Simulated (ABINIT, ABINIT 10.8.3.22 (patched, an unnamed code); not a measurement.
## AlGaN2 (P3m1): bands and cutoff in G0W0 with ABINIT

Aim: raise bands and screening cutoff together for AlGaN2 (P3m1) and follow gap and time.

Method: LDA and many-body steps on it, plane waves, in ABINIT 10.8.3.22 (patched build).

## (1) The structure

Symmetry: P3m1, No. 156, trigonal system. Conventional cell: a = 3.145 Å, b = 3.145 Å, c = 5.097 Å, α = 90.00°, β = 90.00°, γ = 120.00°. Al has 4 N at 1.89 to 1.90 Å nearest. Nearest to Ga lie 4 N at 1.93 to 1.96 Å. N has 3 Al at 1.90 Å and 1 Ga at 1.96 Å nearest. N has 1 Al at 1.89 Å and 3 Ga at 1.93 Å nearest. Farther neighbours and most contacts between anions are not listed.

The cell and positions are those that the Materials Project relaxed with its own functionals (PBE, PBE+U or r2SCAN), kept fixed.

## (2) Empty states on the mesh, 3×3×2 mesh, 91 bands

This step: ABINIT 10.8.3.22 (patched build); DFT, LDA, plane waves, norm-conserving pseudopotentials.

The sums over transitions need many empty states on a uniform mesh; this step solves for them.

Input file run.abi:

```
acell 3*1.0 Angstrom
rprim 
  3.145282644058 -0.000000000015 0.000000000000
  -1.572641322016 2.723894671844 0.000000000000
  0.000000000000 0.000000000000 5.096893730000
ntypat 3
znucl 13 31 7
natom 4
typat 1 2 3 3
xred 
  0.000000000000 0.000000000000 0.999263770000
  0.666666666667 0.333333333333 0.497174210000
  0.666666666667 0.333333333333 0.111803640000
  0.000000000000 0.000000000000 0.628158390000
pp_dirpath "pseudos"
pseudos "Al.upf, Ga.upf, N.upf"
ecut 36
ngkpt 3 3 2
nshiftk 1
shiftk 0 0 0
kptopt 1
chksymbreak 0
iscf -2
irdden 1
istwfk *1
nband 91
nbdbuf 8
tolwfr 1e-09
nstep 60
prtvol 0
indata_prefix "in"
outdata_prefix "out"
tmpdata_prefix "tmp"
```

Launch:

```sh
> abinit run.abi > log
```

Numbers of over 12 decimals in the logs are rounded to 6 here.

Output:

```text
.Version 10.8.3.22 of ABINIT. v10.8.2 released Aug 2026.

 Symmetries : space group P3 m 1 (#156); Bravais hP (primitive hexag.)
[... echo of the input left out ...]
== DATASET  1 ==================================================================
-   mpi_nproc: 1, omp_nthreads: -1 (-1 if OMP is not activated)

--- !DatasetInfo
iteration_state: {dtset: 1, }
dimensions: {natom: 4, nkpt: 6, mband: 91, nsppol: 1, nspinor: 1, nspden: 1, mpw: 3066, }
cutoff_energies: {ecut:  36.0, pawecutdg:  -1.0, }
[...]
2.51224    2.57121    2.58792    2.58792    2.60946    2.62896    2.62896    2.69460
   2.74802    2.74802    2.75007    2.77969    2.77969    2.80677    2.80678    2.80978
   2.82207    2.84261    2.84355
 prteigrs : prtvol=0 or 1, do not print more k-points.

== END DATASET(S) ==============================================================
================================================================================

 -outvars: echo values of variables after computation  --------
            nband          91
             nkpt           6
          spgroup         156
 [... the other variables as echoed above ...]

 Calculation completed.
```

Run time: 68 s. Hardware: 1 MPI rank of Arm Neoverse N1, shared host; peak memory 0.09 GiB.

This step gave:

* gap: 2.921 eV
* k of the valence top: 0, 0, 0
* k of the conduction bottom: 0, 0, 0
* least direct gap: 2.921 eV
* k points computed: 6
* lowest point of the top converged band, above the valence top: 69.1390 eV

On this mesh the gap is 2.921 eV.

The density comes from a self-consistent run that is not shown.

## (3) Screening, 3×3×2 mesh, 21 bands, screening to 62.6 eV

The RPA dielectric matrix is built and inverted for each q.

This step: RPA screening on LDA, plane waves, norm-conserving pseudopotentials.

run.abi, as its differences from that of step 2:

```diff
@@ -22,10 +22,11 @@
 chksymbreak 0
-iscf -2
-irdden 1
 istwfk *1
-nband 91
-nbdbuf 8
-tolwfr 1e-09
-nstep 60
-prtvol 0
+occopt 1
+irdwfk 1
+optdriver 3
+nband 21
+ecuteps 2.3
+inclvkb 2
+awtr 1
+symchi 1
 indata_prefix "in"
```

Launch:

```sh
> abinit run.abi > log
```

Output:

```text
.Version 10.8.3.22 of ABINIT. v10.8.2 released Aug 2026.

 Symmetries : space group P3 m 1 (#156); Bravais hP (primitive hexag.)
[... echo of the input left out ...]
== DATASET  1 ==================================================================
-   mpi_nproc: 1, omp_nthreads: -1 (-1 if OMP is not activated)

--- !DatasetInfo
iteration_state: {dtset: 1, }
dimensions: {natom: 4, nkpt: 6, mband: 21, nsppol: 1, nspinor: 1, nspden: 1, mpw: 3066, }
cutoff_energies: {ecut:  36.0, pawecutdg:  -1.0, }
electrons: {nelect:   2.60000000E+01, charge:   0.00000000E+00, occopt:   1.00000000E+00, tsmear:   1.00000000E-02, }

 SCREENING: Calculation of the susceptibility and dielectric matrices

 Based on a program developped by R.W. Godby, V. Olevano, G. Onida, and L. Reining.
 Incorporated in ABINIT by V. Olevano, G.-M. Rignanese, and M. Torrent.
.Using double precision arithmetic ; gwpc =  8

[... cell and pseudopotentials left out ...]
--------------------------------------------------------------------------------

 ==== K-mesh for the wavefunctions ====
 Number of points in the irreducible wedge :     6
[... list of points left out ...]
 Together with  6 symmetry operations and time-reversal symmetry
 yields    18 points in the full Brillouin Zone.

 ==== Q-mesh for the screening function ====
 Number of points in the irreducible wedge :     6
[... list of points left out ...]
 Together with  6 symmetry operations and time-reversal symmetry
 yields    18 points in the full Brillouin Zone.

 setmesh: FFT mesh size selected  =    18x   18x   36
          total number of points  =        11664

 vcoul_init : cutoff-mode = AUXILIARY_FUNCTION
 q-points for optical limit:   1
     1)      0.000010    0.000020    0.000030

- screening: taking advantage of time-reversal symmetry
- Maximum band index for partially occupied states nbvw = 13
- Remaining bands to be divided among processors   nbcw = 8
- Number of bands treated by each node ~8

 Number of electrons calculated from density =   26.0000; Expected =   26.0000
 average of density, n =  0.088231
 r_s =    1.3935
 omega_plasma =   28.6527 [eV]

 calculating chi0 at frequencies [eV] :
  1    0.000000E+00    0.000000E+00
  2    0.000000E+00    2.865274E+01

--------------------------------------------------------------------------------
  q-point number  1        q = ( 0.000000, 0.000000, 0.000000) [r.l.u.]
--------------------------------------------------------------------------------
[... chi0 elements left out ...]
 For q-point:  0.000010 0.000020 0.000030
  dielectric constant =   6.6506
  dielectric constant without local fields =   6.8947

  Average fulfillment of the sum rule on Im[epsilon] for q-point    1 :     14.97  [%]
[... wings left out ...]
  q-point number  2        q = ( 0.333333, 0.000000, 0.000000) [r.l.u.]
--------------------------------------------------------------------------------
[... chi0 elements left out ...]
  Average fulfillment of the sum rule on Im[epsilon] for q-point    2 :     22.43  [%]

 [... 4 further q-points ...]
```

It took 7.2 s on 1 MPI rank; peak memory 0.15 GiB.

This step gave:

```yaml
eps_infinity_with_local_fields_on_this_mesh_along_the_program_s_q_direction: 6.651
the_same_without_local_fields: 6.895
plasma_frequency: 28.65 eV
plane_waves_in_the_screening_matrix: 43
```

Local fields lower ε∞ by 4 %. On a Γ-centred mesh this coarse the value itself is usually too large, while a short band sum pulls it down.

## (4) 21 bands, 62.6 eV

The self-energy is evaluated for the states that the input lists, and the levels follow from it, in one-shot runs by the linearised quasiparticle equation.

This step: G0W0 on LDA, plane waves, norm-conserving pseudopotentials.

run.abi, as its differences from that of step 3:

```diff
@@ -25,8 +25,15 @@
 irdwfk 1
-optdriver 3
+optdriver 4
 nband 21
+gwcalctyp 0
+ecutsigx 36
+symsigma 1
+nkptgw 1
+kptgw 
+  0.0000000000 0.0000000000 0.0000000000
+bdgw 
+  12 15
 ecuteps 2.3
-inclvkb 2
-awtr 1
-symchi 1
+irdscr 1
+ppmodel 1
 indata_prefix "in"
```

Launch:

```sh
> abinit run.abi > log
```

Output:

```text
.Version 10.8.3.22 of ABINIT. v10.8.2 released Aug 2026.

 Symmetries : space group P3 m 1 (#156); Bravais hP (primitive hexag.)
[... echo of the input left out ...]
== DATASET  1 ==================================================================
-   mpi_nproc: 1, omp_nthreads: -1 (-1 if OMP is not activated)

--- !DatasetInfo
iteration_state: {dtset: 1, }
dimensions: {natom: 4, nkpt: 6, mband: 21, nsppol: 1, nspinor: 1, nspden: 1, mpw: 3066, }
cutoff_energies: {ecut:  36.0, pawecutdg:  -1.0, }
electrons: {nelect:   2.60000000E+01, charge:   0.00000000E+00, occopt:   1.00000000E+00, tsmear:   1.00000000E-02, }

 SIGMA: Calculation of the GW corrections

 Based on a program developped by R.W. Godby, V. Olevano, G. Onida, and L. Reining.
 Incorporated in ABINIT by V. Olevano, G.-M. Rignanese, and M. Torrent.
.Using double precision arithmetic ; gwpc =  8

[... cell and pseudopotentials left out ...]
--------------------------------------------------------------------------------

 ==== K-mesh for the wavefunctions ====
 Number of points in the irreducible wedge :     6
[... list of points left out ...]
 Together with  6 symmetry operations and time-reversal symmetry
 yields    18 points in the full Brillouin Zone.

 ==== Q-mesh for screening function ====
 Number of points in the irreducible wedge :     6
[... list of points left out ...]
 Together with  6 symmetry operations and time-reversal symmetry
 yields    18 points in the full Brillouin Zone.

 vcoul_init : cutoff-mode = AUXILIARY_FUNCTION
 q-points for optical limit:   1
     1)      0.000010    0.000020    0.000030
 setmesh: FFT mesh size selected  =    27x   27x   54
          total number of points  =        39366

 Number of electrons calculated from density =   26.0000; Expected =   26.0000
 average of density, n =  0.088231
 r_s =    1.3935
 omega_plasma =   28.6527 [eV]

 === KS Band Gaps ===
  >>>> For spin  1
   Minimum direct gap =   2.9210 [eV], located at k-point      :   0.0000  0.0000  0.0000
   Fundamental gap    =   2.9210 [eV], Top of valence bands at :   0.0000  0.0000  0.0000
                                       Bottom of conduction at :   0.0000  0.0000  0.0000
 SIGMA fundamental parameters:
 PLASMON POLE MODEL  1
 number of plane-waves for SigmaX                 3027
 number of plane-waves for SigmaC and W             43
 number of plane-waves for wavefunctions          3027
 number of bands                                    21
 number of independent spin polarizations            1
 number of spinorial components                      1
 number of k-points in IBZ                           6
 number of q-points in IBZ                           6
 number of symmetry operations                       6
 number of k-points in BZ                           18
 number of q-points in BZ                           18
 number of frequencies for dSigma/dE                 9
 frequency step for dSigma/dE [eV]                0.25
 number of omega for Sigma on real axis              0
 max omega for Sigma on real axis  [eV]           0.00
 zcut for avoiding poles [eV]                     0.10

 EPSILON^-1 parameters (SCR file):
 dimension of the eps^-1 matrix on file             43
 dimension of the eps^-1 matrix used                43
 number of plane-waves for wavefunctions          3027
 number of bands                                    21
 number of q-points in IBZ                           6
 number of frequencies                               2
 number of real frequencies                          1
 number of imag frequencies                          1

 matrix elements of self-energy operator (all in [eV])

 Perturbative Calculation

--- !SelfEnergy_ee
iteration_state: {dtset: 1, }
kpoint     : [   0.000,    0.000,    0.000, ]
spin       : 1
KS_gap     :    2.921
QP_gap     :    4.054
Delta_QP_KS:    1.133
data: !SigmaeeData |
     Band     E0 <VxcDFT>   SigX SigC(E0)      Z dSigC/dE  Sig(E)    E-E0       E
       12   5.381 -17.816 -21.198   4.191   0.795  -0.258 -17.173   0.644   6.025
       13   5.381 -17.816 -21.198   4.191   0.795  -0.258 -17.173   0.644   6.025
       14   8.302 -13.907  -9.027  -2.735   0.829  -0.207 -12.130   1.777  10.079
       15  10.864 -12.213  -6.717  -2.859   0.842  -0.188  -9.993   2.220  13.085

== END DATASET(S) ==============================================================
================================================================================

 -outvars: echo values of variables after computation  --------
           etotal      0.0000000000E+00
            nband          21
             nkpt           6
          spgroup         156
 [... the other variables as echoed above ...]

 Calculation completed.
```

It took 4.8 s on 1 MPI rank; peak memory 0.15 GiB.

Numbers from this step:

```
G0W0 gap on the points computed              : 4.054 eV
starting gap on the mesh                     : 2.921 eV
k of the valence top                         : 0, 0, 0
k of the conduction bottom                   : 0, 0, 0
Z at the valence top                         : 0.795
Z at the conduction bottom                   : 0.829
least direct G0W0 gap on the computed points : 4.054 eV
```

The gap on the mesh goes from 2.92 eV to 4.05 eV, a correction of +1.13 eV.

## (5) Screening, 3×3×2 mesh, 41 bands, screening to 114.3 eV

This step: RPA screening on LDA, plane waves, norm-conserving pseudopotentials.

run.abi, as its differences from that of step 4:

```diff
@@ -25,15 +25,8 @@
 irdwfk 1
-optdriver 4
-nband 21
-gwcalctyp 0
-ecutsigx 36
-symsigma 1
-nkptgw 1
-kptgw 
-  0.0000000000 0.0000000000 0.0000000000
-bdgw 
-  12 15
-ecuteps 2.3
-irdscr 1
-ppmodel 1
+optdriver 3
+nband 41
+ecuteps 4.2
+inclvkb 2
+awtr 1
+symchi 1
 indata_prefix "in"
```

Launch:

```sh
> abinit run.abi > log
```

Output:

```text
.Version 10.8.3.22 of ABINIT. v10.8.2 released Aug 2026.

 Symmetries : space group P3 m 1 (#156); Bravais hP (primitive hexag.)
[... echo of the input left out ...]
== DATASET  1 ==================================================================
-   mpi_nproc: 1, omp_nthreads: -1 (-1 if OMP is not activated)

--- !DatasetInfo
iteration_state: {dtset: 1, }
dimensions: {natom: 4, nkpt: 6, mband: 41, nsppol: 1, nspinor: 1, nspden: 1, mpw: 3066, }
cutoff_energies: {ecut:  36.0, pawecutdg:  -1.0, }
electrons: {nelect:   2.60000000E+01, charge:   0.00000000E+00, occopt:   1.00000000E+00, tsmear:   1.00000000E-02, }

 SCREENING: Calculation of the susceptibility and dielectric matrices

 Based on a program developped by R.W. Godby, V. Olevano, G. Onida, and L. Reining.
 Incorporated in ABINIT by V. Olevano, G.-M. Rignanese, and M. Torrent.
.Using double precision arithmetic ; gwpc =  8

[... cell and pseudopotentials left out ...]
--------------------------------------------------------------------------------

 ==== K-mesh for the wavefunctions ====
 Number of points in the irreducible wedge :     6
[... list of points left out ...]
 Together with  6 symmetry operations and time-reversal symmetry
 yields    18 points in the full Brillouin Zone.

 ==== Q-mesh for the screening function ====
 Number of points in the irreducible wedge :     6
[... list of points left out ...]
 Together with  6 symmetry operations and time-reversal symmetry
 yields    18 points in the full Brillouin Zone.

 setmesh: FFT mesh size selected  =    20x   20x   36
          total number of points  =        14400

 vcoul_init : cutoff-mode = AUXILIARY_FUNCTION
 q-points for optical limit:   1
     1)      0.000010    0.000020    0.000030

- screening: taking advantage of time-reversal symmetry
- Maximum band index for partially occupied states nbvw = 13
- Remaining bands to be divided among processors   nbcw = 28
- Number of bands treated by each node ~28

 Number of electrons calculated from density =   26.0000; Expected =   26.0000
 average of density, n =  0.088231
 r_s =    1.3935
 omega_plasma =   28.6527 [eV]

 calculating chi0 at frequencies [eV] :
  1    0.000000E+00    0.000000E+00
  2    0.000000E+00    2.865274E+01

--------------------------------------------------------------------------------
  q-point number  1        q = ( 0.000000, 0.000000, 0.000000) [r.l.u.]
--------------------------------------------------------------------------------
[... chi0 elements left out ...]
 For q-point:  0.000010 0.000020 0.000030
  dielectric constant =   6.6004
  dielectric constant without local fields =   7.1220

  Average fulfillment of the sum rule on Im[epsilon] for q-point    1 :     35.48  [%]
[... wings left out ...]
  q-point number  2        q = ( 0.333333, 0.000000, 0.000000) [r.l.u.]
--------------------------------------------------------------------------------
[... chi0 elements left out ...]
  Average fulfillment of the sum rule on Im[epsilon] for q-point    2 :     43.51  [%]

 [... 4 further q-points ...]
```

Wall time 17 s (1 MPI rank); peak memory 0.15 GiB.

This step gave:

| Property | Result |
| --- | --- |
| ε∞ with local fields, on this mesh, along the program's q direction | 6.600 |
| the same without local fields | 7.122 |
| plasma frequency | 28.65 eV |
| plane waves in the screening matrix | 135 |

(Part 1 of 2 ends here.)

[Paths, hosts, dates, memory and timing lines, banners, echoed tables and standing remarks are left out of the program output.]

[Logs are printed without paths, hosts, clocks, repeated set-up lines and the standing remarks that a program may print on its own settings, such as how far it seeks lower states.]

[Runs of the session that timed out or met a known fault of the program may be left out.]

[Hosts, paths, dates, database ids (printed as entryN), source tags and the programs' standing remarks are cut or masked in the printed files.]

[G0W0 gaps are taken among the corrected bands and points alone; a level outside them can change the order at an edge.]

[Where the unnamed code stands beside ABINIT at settings called matched, ABINIT's density can come from a denser mesh and the files from another edition; pairs whose starting gaps differed by over 0.03 eV were left out, so agreement reads better than it is.]
